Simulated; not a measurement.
# AcClO (P4/nmm): V_O, q = −1, part 2 of 2

How does the lattice of AcClO (P4/nmm) respond to V_O at charge −1, and which states lie at the filling edge? The model is a cell of 48 host atoms with 1 O taken out.

Plane-wave PAW DFT, PBEsol and HSE06; relaxation and single points of a defect supercell at fixed charge in a uniform background.

So far: The structure; Relaxation, PBEsol.

### 3. Single point on the relaxed structure

Level of this step: plane-wave PAW DFT, PBEsol; single point of a supercell at fixed charge in a uniform background; PAW set dft+soft_1.

Defect states can disperse in a cell of this size, so the energy is taken again at a 2×2×2 shifted mesh, on the relaxed structure. This run also reports how far each state near the gap is spread, and the spin density at the nuclei.

The sampling is now a 2×2×2 shifted mesh.

Input file qm1_M1.semi/input.yaml:

```yaml
crystal:
  checkpoint: "../qm1_M1.relax.run"
  host: checkpoint
total_charge: -1
basis:
  ecutwfc: 420
  xc_grid: 2
hamiltonian:
  xc: pbesol
  pseudopotentials:
    kind: paw
    paw: { Cl: "soft_1/Cl.paw", O: "soft_1/O.paw" }
    xc_functional: pbe
kpoints:
  mp_grid: { grid: [2, 2, 2], shift: [0.5, 0.5, 0.5] }
magnetization:
  spin_polarized: true
  initial_magnetization: 1
  spin_locking: { lock_magnetization: hard }
scf:
  occupations: { method: fixed }
  max_iter: 80
output:
  forces: true
  charged_corrections:
    epsilon: [4.22, 4.22, 4.09]
    static_epsilon: [15.22, 15.22, 10.58]
    defect_position: [0.5, 0.5, 0.5]
  eigenvalues: true
  eigenstates: { localisation: true }
  populations: true
  efg: {}
  write_density: true
  write_potential: true
  volumetric_format: npy
checkpoint:
  read: "../qm1_M1.relax.run"
  write: "../qm1_M1.semi.run"
  compress: false
  write_wavefunctions: false
  write_every: 100000
```

Command:

```console
$ dft run input.yaml --threads 4 --pin off --max-ram 17899MiB --backend cpu --events-out ev --progress --plain --runs-dir out
```

Numbers of over 12 decimals in the logs are rounded to 6 here.

What it wrote:

```text
[...]
crystal.checkpoint: the structure is that of <dir>, a `relax` run, at its step 6: its result, under pbesol at a charge of -1 e; 47 atoms read, 0 with a starting moment; crystal.structure_sha256 for this input is
Ac: projections on atomic orbitals take those of the free atom [Xe 4f14] 5d10 5f0 6s2 6p6 6d1 7s2, of charge +0.00 (hamiltonian.pseudopotentials.projection_atoms); [...]
Ac: output.efg is read without spin–orbit coupling, which moves field gradients at and beside such atoms by some per cent and up to a factor of two; PAW files take it under magnetization.noncollinear and magnetization.spin_orbit
[...]
Crystal: 47 atoms, lattice volume = 997.409 Å³
Basis set: ecut = 420 eV, 19475 PW (Γ), exchange–correlation on 128×128×216 points (8 copies of the dense FFT grid, shifted against one another)
Bands: 324, of which v1, the nominal top of the filled ones, is band 270 counted from 1 (269 counted from 0)
Symmetry: 1 space group operations
[...]
k-points: 4 of 8 (time reversal used)
[...]
Stability of the state it starts from, as read at its close in the collinear treatment: not read negative (Ritz values of 1 − χ₀K, real part plus size of imaginary part, from 1.2 to 1.6, by its mixing steps under no symmetry); [...]
Starting moments: Σ|m| = 1 μB on 47 of 47 sites; this step starts from the density that it was given
[...]
iter 1 solved again at ethr=3.71e-7 eV; its pass at ethr=3.10e-3 eV (dr2=2.00e-3 eV) is discarded
[...]
SCF iter   7: F=-279213.905702 eV  HF=-279213.905702 eV  |F-HF|=2.58e-8  |Δ(HF+E_count)|=   2.25e-8  Δρ=9.99e-7 (↑9.99e-7 ↓9.70e-7)  dr2=3.34e-8  dr2_m=1.55e-10  M=1.000 μB ∫|m|=1.090 μB  ethr=8.18e-12  ⟨swp⟩=8.5  Hψ=14886  notcnv=0
SCF 1 converged in 7 iterations: F = -279213.905702 eV  dr2 = 3.34e-8
[...]
SCF converged after 7 iterations
[...]
Magnetization: 1.0000 μB (270.0000 up, 269.0000 down)
Absolute magnetization: 1.0910 μB (∫|ρ↑−ρ↓|, with the PAW one-centre terms)
[...]
Per-site moments (μB) at R_I (Å): [(0.00559379, 1.013448), (0.00907649, 1.014612), (0.00478552, 1.309835), [... 44 left out ...]
Free energy (F): -279213.905702 eV
[...]
Internal energy: -279213.905702 eV  (E = F + TS)
E sigma→0 (E₀):  -279213.905702 eV
Fermi energy:    14.015076 (↑ 14.015076, ↓ 12.795966) eV
[...]
--- Forces (eV/Å), atoms counted from 1 ---
  atom   1  Ac    -0.05130942    -0.00141781     0.00440009
  atom   2  Ac     0.00699155     0.00605845    -0.00036248
  [... 9 atoms left out ...]
  atom  12  O      0.01129974     0.00305978    -0.00951058
  [... 2 atoms left out ...]
  atom  15  Cl     0.00737682    -0.00613124    -0.00550565
  [... 4 atoms left out ...]
  atom  20  Ac    -0.00086777    -0.02449926     0.01942752
  [... 3 atoms left out ...]
  atom  24  O     -0.01932530     0.02371117    -0.00158089
  atom  25  Ac     0.00378971     0.00821485     0.01302290
  [... 10 atoms left out ...]
  atom  36  O      0.00912207    -0.01137267    -0.00130750
  atom  37  Ac     0.01398332    -0.00564508    -0.01993343
  [... 6 atoms left out ...]
  atom  44  Ac    -0.00884088     0.00271811    -0.01608344
  [... 1 atom left out ...]
  atom  46  Cl     0.01126473    -0.00357167     0.00816247
  atom  47  O     -0.00064893    -0.01372001     0.00580078
  max |Σ_I F_I| component: 1.62e-5 eV/Å
--- PAW observables at the nuclei: V_zz in 10²¹ V/m², potentials from the cell's mean, atoms counted from 1 ---
  [... 22 lines on atoms farther from the defect left out ...]
  atom  12  O  V_zz =    -0.302593   η = 0.3560   by run symmetry: allowed
            electrostatic potential = -627.379513 V   contact ρ = 2147.891704 e/Å³   contact ρ_s (e/Å³): all electrons +0.072868, valence +0.070856
  [... 4 lines on atoms farther from the defect left out ...]
  atom  15  Cl V_zz =    -0.940403   η = 0.2957   by run symmetry: allowed
[...]
atom  20  Ac V_zz =   +19.803629   η = 0.4270   by run symmetry: allowed
[...]
atom  24  O  V_zz =    -0.290344   η = 0.5117   by run symmetry: allowed
[...]
atom  25  Ac V_zz =   +19.509134   η = 0.4283   by run symmetry: allowed
[...]
atom  36  O  V_zz =    -0.259024   η = 0.4852   by run symmetry: allowed
[...]
atom  37  Ac V_zz =   +19.722463   η = 0.4350   by run symmetry: allowed
[...]
atom  44  Ac V_zz =   +19.462890   η = 0.4271   by run symmetry: allowed
[...]
atom  46  Cl V_zz =    -0.937825   η = 0.2997   by run symmetry: allowed
[...]
atom  47  O  V_zz =    -0.298613   η = 0.4058   by run symmetry: allowed
[...]
F Makov-Payne    = n/a  (the rows are of the electrons' constant alone; dft place-levels tells what screens the charge)
[...]
--- Band table (eV; the first three rows and the last of 8) ---
[...]
[... further k-points left out ...]
--- Löwdin populations: 47 sites ---
  site symbol       q [e]    m [muB]
     0     Ac     20.5156     0.0431
     1     Ac     20.5194     0.0679
  [... 9 atoms left out ...]
    11      O      6.4005     0.0008
  [... 2 atoms left out ...]
    14     Cl      7.0961    -0.0013
  [... 4 atoms left out ...]
    19     Ac     20.6382     0.0522
  [... 3 atoms left out ...]
    23      O      6.3999     0.0009
    24     Ac     20.6358     0.0511
  [... 10 atoms left out ...]
    35      O      6.4019     0.0009
    36     Ac     20.6369     0.0510
  [... 6 atoms left out ...]
    43     Ac     20.6367     0.0523
  [... 1 atom left out ...]
    45     Cl      7.0951    -0.0014
    46      O      6.4006     0.0008
  spilling = 0.001384 (of n_electrons = 539.000000)
```

It took 4.9 min on 4 threads of Arm Neoverse V1, shared host; peak memory 6.7 GiB; 19 min of CPU time.

Reading the cycles: dr2 is the Hartree energy of the density residual (eV), the measure of convergence; HF is the Harris–Foulkes estimate of the energy, which meets the free energy F at convergence.

Under PBEsol at a 2×2×2 shifted mesh the largest force component on this structure is 0.06 eV/Å.

From eigenstates.tsv, first k-point; energies on the run's zero. The participation number counts the atoms that a state is spread over, of 47; bands count from 0.

```tsv
spin	band	energy (eV)	occupation	participation	largest share on	share
down	263	9.154	1.00	20.7	O5	0.09
down	264	9.163	1.00	19.9	O18	0.11
down	265	9.174	1.00	12.0	O47	0.14
down	266	9.288	1.00	13.2	O41	0.11
down	267	9.301	1.00	10.2	O6	0.12
down	268	12.795	1.00	8.6	Ac20	0.17
down	269	14.134	0.00	40.6	Ac44	0.04
down	270	14.373	0.00	26.0	Ac37	0.08
down	271	14.704	0.00	28.6	Ac25	0.08
down	272	14.785	0.00	26.6	Ac37	0.08
down	273	14.792	0.00	23.0	Ac44	0.09
up	264	9.161	1.00	19.9	O18	0.11
up	265	9.171	1.00	12.1	O47	0.14
up	266	9.285	1.00	13.2	O41	0.11
up	267	9.298	1.00	10.2	O6	0.12
up	268	12.746	1.00	8.6	Ac20	0.17
up	269	14.012	1.00	40.2	Ac44	0.03
up	270	14.287	0.00	28.5	Ac37	0.08
up	271	14.629	0.00	26.8	Ac25	0.09
up	272	14.729	0.00	27.7	Ac25	0.07
up	273	14.745	0.00	22.7	Ac44	0.09
up	274	14.942	0.00	35.5	Ac43	0.04
```

Under PBEsol at the first k-point of a 2×2×2 shifted mesh, the highest filled state is spin up, spread over 40 of 47 atoms, and the lowest empty one, 0.12 eV above it, is spin down, spread over 41 of 47 atoms.

Valence electrons by atom (Löwdin), nearest atoms first, with the excess over far atoms of the same element, which can also hold differences between inequivalent host sites (the log counts sites from 0):

```tsv
atom	distance from the centre (Å)	electrons	excess
Ac37	2.51	20.637	0.117
Ac20	2.51	20.638	0.118
Ac25	2.52	20.636	0.116
Ac44	2.52	20.637	0.116
O24	2.95	6.400	0.002
O47	2.96	6.401	0.002
O12	2.96	6.401	0.002
O36	2.96	6.402	0.004
```

The largest moments in the atoms' spheres: Ac19 0.01, Ac7 0.01, Ac43 0.01, Ac2 0.01, Ac31 0.01, Ac26 0.01 μB.

Contact couplings A = (2/3) μ0 ge μB gN μN ρs / (2S h), for each element's most abundant magnetic isotope:

```tsv
atom	isotope	distance from the centre (Å)	contact spin density (e/Å³)	A (MHz)
Ac25	227Ac	2.52	1.21	105.0
Ac37	227Ac	2.51	1.21	104.4
Ac20	227Ac	2.51	1.18	102.5
Ac44	227Ac	2.52	1.18	102.4
Ac19	227Ac	7.44	-0.177	-15.3
Ac7	227Ac	7.44	-0.176	-15.2
Ac2	227Ac	7.44	-0.175	-15.1
Ac26	227Ac	7.44	-0.174	-15.1
O18	17O	7.64	0.109	-9.8
O30	17O	7.64	0.109	-9.8
```

Spin density in the ac plane at fractional y = 0.500, through the centre, with atoms of Ac and Cl and O within 0.45 Å of it.

Ten even steps from '0' (-2.42 × 1e-3 e/Å³) to '9' (6.84 × 1e-3 e/Å³), each cell a mean:
```
012222222221012222222221
333222222233333222222333
764322222456764322223457
876431123567875431123567
665432234556665432234556
544322223445544322223344
443322223344444322222344
544332234455555443223445
555543269755556884235555
444445556544445655564444
332234333444444334342223
432222334555555443222223
432222334455555443222223
332222233344444333222223
443322222334443322222344
554432223344544322223455
544432223444544432223445
444322223344444322223344
544322223345554322223345
665432224566666432224566
788972249988889973248988
667865566876668865566876
233234352332233234252332
022222222221022222222221
```
Columns run along a (8.4 Å), rows up along c (14.1 Å). Atoms in or near the plane, at fractional coordinates: Ac at (0.25, 0.09), Cl at (0.25, 0.32), O at (0.00, 0.00), Ac at (0.25, 0.59), Cl at (0.25, 0.82), O at (0.00, 0.50), Ac at (0.75, 0.09), Cl at (0.75, 0.32), O at (0.50, 0.00), Ac at (0.76, 0.59), Cl at (0.75, 0.82).

Electrostatic potential energy in the ac plane at fractional y = 0.500, through the centre, with atoms of Ac and Cl and O within 0.45 Å of it. With pseudopotentials it is smooth inside the atoms' cores, unlike the true potential.

Ten even steps from '_' (-85 eV) to '@' (15 eV), each cell a mean:
```
**##@@@@@@@@@@@@@@@@%%****##@@@@@@@@@@@@@@@@%%**
@@@@@@@@@@@@@@@@@@@@@@@@@@@@@@@@@@@@@@@@@@@@@@@@
@@@@@@@@@@@@@@@@@@@@@@@@@@@@@@@@@@@@@@@@@@@@@@@@
@@@@@@@@##++++**%%@@@@@@@@@@@@@@##**++**%%@@@@@@
@@@@@@@@**++++++##@@@@@@@@@@@@@@**++++++##@@@@@@
@@@@@@@@%%####%%@@@@@@@@@@@@@@@@%%####%%@@@@@@@@
@@@@@@@@@@@@@@@@@@@@@@@@@@@@@@@@@@@@@@@@@@@@@@@@
@@@@@@@@%%%%%%%%@@@@@@@@@@@@@@@@@@%%%%%%@@@@@@@@
@@@@@@%%++::..--##%%@@@@@@@@@@%%**::..--**%%@@@@
@@@@%%**__**##..==%%@@@@@@@@@@##..==%%::::##@@@@
%%@@@@##--....::**%%@@@@@@@@@@%%++......++%%@@@@
++**@@@@%%####%%@@@@@@@@@@@@@@@@%%%%##%%%%@@%%**
**##@@@@@@@@@@@@@@@@@@@@@@@@@@@@@@@@@@@@@@@@%%**
@@@@@@@@@@@@@@@@@@@@@@@@@@@@@@@@@@@@@@@@@@@@@@@@
@@@@@@@@@@@@%%@@@@@@@@@@@@@@@@@@@@@@@@@@@@@@@@@@
@@@@@@@@##**++**%%@@@@@@@@@@@@@@##++++**%%@@@@@@
@@@@@@@@**++++++##@@@@@@@@@@@@%%**++++++%%@@@@@@
@@@@@@@@@@####%%@@@@@@@@@@@@@@@@%%####%%@@@@@@@@
@@@@@@@@@@@@@@@@@@@@@@@@@@@@@@@@@@@@@@@@@@@@@@@@
@@@@@@@@@@%%%%%%@@@@@@@@@@@@@@@@@@%%%%%%@@@@@@@@
@@@@@@%%**::::--##%%@@@@@@@@@@%%++::::--##%%@@@@
@@@@%%##__==%%..--%%@@@@@@@@%%##__==%%__==%%@@@@
%%@@@@##==......**%%@@@@%%@@@@##--..::..**%%@@@@
++**@@@@%%####%%%%@@%%++++**@@@@%%####%%%%@@%%++
```
Columns run along a (8.4 Å; values clipped at the 3rd and 97th percentile), rows up along c (14.1 Å). Atoms in or near the plane, at fractional coordinates: Ac at (0.25, 0.09), Cl at (0.25, 0.32), O at (0.00, 0.00), Ac at (0.25, 0.59), Cl at (0.25, 0.82), O at (0.00, 0.50), Ac at (0.75, 0.09), Cl at (0.75, 0.32), O at (0.50, 0.00), Ac at (0.76, 0.59), Cl at (0.75, 0.82).

Valence density in the ac plane at fractional y = 0.500, through the centre, with atoms of Ac and Cl and O within 0.45 Å of it. It is the smooth field of the valence electrons, not physical close to the nuclei.

Values in units of 1e0 e/Å³, 13 rows by 16 columns, each cell a mean:
```
2.2 0.6 0.1 0.1 0.0 0.1 0.3 1.6 2.2 0.6 0.1 0.1 0.0 0.1 0.3 1.5
0.1 0.1 0.3 0.8 0.8 0.5 0.1 0.1 0.1 0.1 0.3 0.8 0.9 0.5 0.1 0.1
0.0 0.1 0.7 1.4 1.4 1.1 0.2 0.0 0.0 0.1 0.7 1.4 1.3 1.1 0.3 0.0
0.0 0.0 0.1 0.3 0.4 0.2 0.1 0.0 0.0 0.0 0.1 0.3 0.4 0.2 0.1 0.0
0.1 0.1 0.7 3.1 3.6 1.1 0.2 0.1 0.0 0.1 0.6 2.6 3.9 1.4 0.3 0.1
0.8 0.4 1.2 7.2 8.2 2.4 0.3 0.1 0.1 0.2 1.0 5.8 8.9 3.2 0.6 0.4
4.7 1.2 0.2 0.3 0.3 0.2 0.1 0.1 0.1 0.1 0.1 0.3 0.3 0.2 0.6 3.3
0.3 0.2 0.1 0.2 0.2 0.1 0.1 0.1 0.1 0.1 0.1 0.2 0.2 0.1 0.1 0.3
0.0 0.1 0.6 1.4 1.2 1.1 0.3 0.1 0.0 0.1 0.7 1.3 1.3 1.0 0.2 0.0
0.0 0.1 0.3 0.9 1.0 0.6 0.1 0.0 0.0 0.1 0.4 0.9 1.0 0.5 0.1 0.0
0.0 0.0 0.2 0.4 0.5 0.2 0.1 0.0 0.0 0.0 0.2 0.4 0.6 0.2 0.1 0.0
0.2 0.2 1.1 7.0 9.2 2.9 0.4 0.1 0.1 0.2 1.3 6.9 9.3 2.8 0.4 0.0
3.4 1.0 0.6 2.3 3.0 1.0 0.6 2.5 3.4 0.9 0.6 2.3 3.1 1.0 0.6 2.4
```
Columns run along a (8.4 Å), rows up along c (14.1 Å). Atoms in or near the plane, at fractional coordinates: Ac at (0.25, 0.09), Cl at (0.25, 0.32), O at (0.00, 0.00), Ac at (0.25, 0.59), Cl at (0.25, 0.82), O at (0.00, 0.50), Ac at (0.75, 0.09), Cl at (0.75, 0.32), O at (0.50, 0.00), Ac at (0.76, 0.59), Cl at (0.75, 0.82).

### 4. Single point, HSE06

Exact exchange opens the gap and lessens the self-interaction that spreads bound carriers; this run is a single point, since a relaxation would cost many times more. This run also reports how far each state near the gap is spread, and the spin density at the nuclei.

The sampling is now one point at (¼, ¼, ¼).

qm1_M1.hyb/input.yaml, as its differences from qm1_M1.semi/input.yaml of step 3:

```diff
@@ -8,3 +8,3 @@
 hamiltonian:
-  xc: pbesol
+  xc: hse06
   pseudopotentials:
@@ -12,5 +12,4 @@
     paw: { Cl: "soft_1/Cl.paw", O: "soft_1/O.paw" }
-    xc_functional: pbe
 kpoints:
-  mp_grid: { grid: [2, 2, 2], shift: [0.5, 0.5, 0.5] }
+  mp_grid: { grid: [1, 1, 1], shift: [0.25, 0.25, 0.25] }
 magnetization:
@@ -37,3 +36,3 @@
   read: "../qm1_M1.relax.run"
-  write: "../qm1_M1.semi.run"
+  write: "../qm1_M1.hyb.run"
   compress: false
```

What it wrote:

```text
[...]
Warning: kpoints.mp_grid.shift: disabling space-group detection — at a shift other than 0 and half a step a hybrid functional's run that is held to the crystal's symmetry can end above its lowest state, and by default nothing tells of it, so the full k-mesh [...]
[...]
Warning: checkpoint.read: hamiltonian.xc differs: saved pbesol, current hse06; the SCF iterates under this deck's functional from the saved state
[...]
exact exchange: scf.exx.singularity resolves to wigner_seitz, which cuts the screened interaction at the faces of the exchange supercell's Wigner-Seitz cell, so that each pair interacts once, at the shortest of its separations (the periodic images that this [...]
[...]
davidson cushion auto → on  (no smearing: the cushion is to keep the highest requested band from converging to the state above it; pin scf.eigensolver.cushion to override)
Crystal: 47 atoms, lattice volume = 997.409 Å³
[...]
atom  44  Ac V_zz =   +20.585320   η = 0.3774   by run symmetry: not_imposed
[...]
atom  46  Cl V_zz =    -1.035141   η = 0.3874   by run symmetry: not_imposed
[...]
atom  47  O  V_zz =    -0.315252   η = 0.6971   by run symmetry: not_imposed
[...]
--- Band table (eV) ---
[...]
--- Löwdin populations: 47 sites ---
  site symbol       q [e]    m [muB]
     0     Ac     20.3548     0.0400
     1     Ac     20.3629     0.0673
  [... 9 atoms left out ...]
    11      O      6.4914     0.0009
  [... 2 atoms left out ...]
    14     Cl      7.1567    -0.0019
  [... 4 atoms left out ...]
    19     Ac     20.4967     0.0394
  [... 3 atoms left out ...]
    23      O      6.4897     0.0001
    24     Ac     20.5092     0.0640
  [... 10 atoms left out ...]
    35      O      6.4926     0.0015
    36     Ac     20.4951     0.0374
  [... 6 atoms left out ...]
    43     Ac     20.5102     0.0660
  [... 1 atom left out ...]
    45     Cl      7.1555    -0.0020
    46      O      6.4914     0.0009
  spilling = 0.001542 (of n_electrons = 539.000000)
[key lines of the parts left out:]
Magnetization: 1.0000 μB (270.0000 up, 269.0000 down)
Free energy (F): -282467.677005 eV
Fermi energy:    14.456576 (↑ 14.456576, ↓ 12.729676) eV
```

It took 40 min on 4 threads; peak memory 10 GiB.

Under HSE06 at one point at (¼, ¼, ¼) the largest force component on this structure is 0.12 eV/Å, so it isn't at rest in these settings.

Under HSE06 at one point at (¼, ¼, ¼), the highest filled state is spin up, spread over 40 of 47 atoms, and the lowest empty one, 0.34 eV above it, is spin down, spread over 41 of 47 atoms.

The largest moments in the atoms' spheres: Ac19 0.01, Ac43 0.01, Ac7 0.01, Ac2 0.01, Ac31 0.01, Ac14 0.01 μB.

Contact couplings A = (2/3) μ0 ge μB gN μN ρs / (2S h), for each element's most abundant magnetic isotope:

```tsv
atom	isotope	distance from the centre (Å)	contact spin density (e/Å³)	A (MHz)
Ac25	227Ac	2.52	1.34	115.8
Ac44	227Ac	2.52	1.28	110.4
Ac7	227Ac	7.44	-0.339	-29.4
Ac26	227Ac	7.44	-0.332	-28.7
Ac19	227Ac	7.44	-0.317	-27.4
```

Spin density in the ac plane at fractional y = 0.500, through the centre, with atoms of Ac and Cl and O within 0.45 Å of it.

Values in units of 1e-3 e/Å³, 13 rows by 16 columns, each cell a mean:
```
-1.0  0.2  0.1  0.0  0.0  0.0  0.1 -0.2 -0.9  0.2  0.1  0.0  0.0  0.0  0.1 -0.2
 4.8  3.0  1.0 -0.5 -0.5  0.3  2.1  4.2  4.7  3.0  1.2 -0.1 -0.6  0.4  2.1  4.1
 3.7  2.9  1.7  0.0 -0.3  1.1  2.6  3.4  3.6  2.9  2.0  0.3 -0.2  1.3  2.6  3.5
 2.5  1.4  0.3 -0.1  0.1  0.5  1.3  2.0  2.2  1.7  0.7  0.0 -0.1  0.5  1.8  2.7
 3.3  1.9  0.9  0.2  0.8  3.4  2.9  2.7  3.2  3.9  4.2  1.4  0.0  3.4  6.1  4.8
 1.0  0.5  0.3  1.4  1.4  0.8  0.6  1.2  2.5  4.0  2.8  1.7  1.9  1.2  1.9  1.4
 2.1  0.1  0.0  0.2  0.7  0.8  0.7  1.1  1.6  2.0  1.7  0.7  0.3  0.2  0.0  1.0
 1.2  0.8  0.3  0.0  0.2  0.9  2.0  2.6  2.2  1.1  0.4  0.2  0.0  0.0  0.3  0.8
 2.8  2.3  1.4  0.0 -0.7 -0.3  1.8  2.7  2.5  1.7  1.3  0.7 -0.1  0.7  1.6  2.4
 2.3  2.0  1.3  0.2 -0.2  0.2  1.3  2.0  2.1  1.5  0.7 -0.1  0.0  0.3  1.0  1.8
 4.0  3.7  2.5  0.4 -0.1  1.2  2.9  3.8  4.0  3.3  1.8  0.1 -0.2  0.8  2.4  3.5
 4.2  5.1  5.0  2.2  1.4  3.7  5.6  4.4  4.3  5.5  5.6  2.4  1.4  4.1  5.8  4.4
-1.1  0.3 -0.1  0.4  0.4  0.1  0.2 -0.5 -1.0  0.4  0.0  0.4  0.3  0.1  0.3 -0.6
```
Columns run along a (8.4 Å), rows up along c (14.1 Å). Atoms in or near the plane, at fractional coordinates: Ac at (0.25, 0.09), Cl at (0.25, 0.32), O at (0.00, 0.00), Ac at (0.25, 0.59), Cl at (0.25, 0.82), O at (0.00, 0.50), Ac at (0.75, 0.09), Cl at (0.75, 0.32), O at (0.50, 0.00), Ac at (0.76, 0.59), Cl at (0.75, 0.82).

### 5. What came out

| Property | Result |
| --- | --- |
| charge | −1 |
| total moment | 1.00 μB, locked in the input |
| energy gained in the first finished relaxation of this state as set up | 0.52 eV, from the randomly displaced start |
| largest displacement from the ideal sites (PBEsol) | 0.06 Å |
| atoms nearest to the centre (PBEsol) | Ac 2.51, Ac 2.51, Ac 2.52, Ac 2.52, O 2.95, O 2.96, O 2.96, O 2.96 Å |
| highest filled state at the first k-point (PBEsol, 2×2×2 shifted mesh) | spin up, spread over 40 of 47 atoms |
| lowest empty state at the first k-point (PBEsol, 2×2×2 shifted mesh) | 0.12 eV above it, spin down, spread over 41 of 47 atoms |
| largest moment in an atom's sphere (PBEsol, 2×2×2 shifted mesh) | 0.01 μB on Ac19, 7.4 Å from the centre; 7 or more others come within a tenth of that |
| highest filled state at the first k-point (HSE06, one point at (¼, ¼, ¼)) | spin up, spread over 40 of 47 atoms |
| lowest empty state at the first k-point (HSE06, one point at (¼, ¼, ¼)) | 0.34 eV above it, spin down, spread over 41 of 47 atoms |
| largest moment in an atom's sphere (HSE06, one point at (¼, ¼, ¼)) | 0.01 μB on Ac19, 7.4 Å from the centre; 7 or more others come within a tenth of that |

**Reading.** At charge −1 the cell relaxes by 0.52 eV from its start (a figure that depends in part on that start) in its first finished relaxation; after the last one (PBEsol) atoms stand up to 0.06 Å from the ideal sites; at the first k-point (PBEsol, 2×2×2 shifted mesh) the highest filled state is spread over 40 of 47 atoms and the lowest empty one lies 0.12 eV above it. The energy fell by 0.516 eV from the randomly displaced start; against the sites as typed, Ac44 ends farthest off, by 0.06 Å, once the mean shift is taken out. Under PBEsol at a 2×2×2 shifted mesh, the place-levels run that reads this state adds a band-filling term of -0.60 eV, which it does where it finds carriers beyond a band edge of the host. Under PBEsol the spin or a carrier reads as spread out; as far as it is, those hyperfine couplings shrink as the cell grows and aren't those of a centre alone. Under HSE06 the spin or a carrier reads as spread out; as far as it is, those hyperfine couplings shrink as the cell grows and aren't those of a centre alone. What this leaves open (PBEsol results): the images are only 8.4 Å apart; PBEsol makes the gap too small and tends to spread out bound carriers; spin–orbit coupling, which can matter with heavy atoms, is left out.

[Logs are printed without paths, hosts, clocks, repeated set-up lines and the standing remarks that a program may print on its own settings, such as how far it seeks lower states.]

[Hosts, paths, dates, database ids (printed as entryN), source tags and the programs' standing remarks are cut or masked in the printed files.]

[A defect's name tells the site on which it was built; relaxed atoms can leave that site.]

[For some hosts the program warned that the k-mesh of the response run may be too coarse for force constants and the static dielectric constant; such warnings are not shown here.]
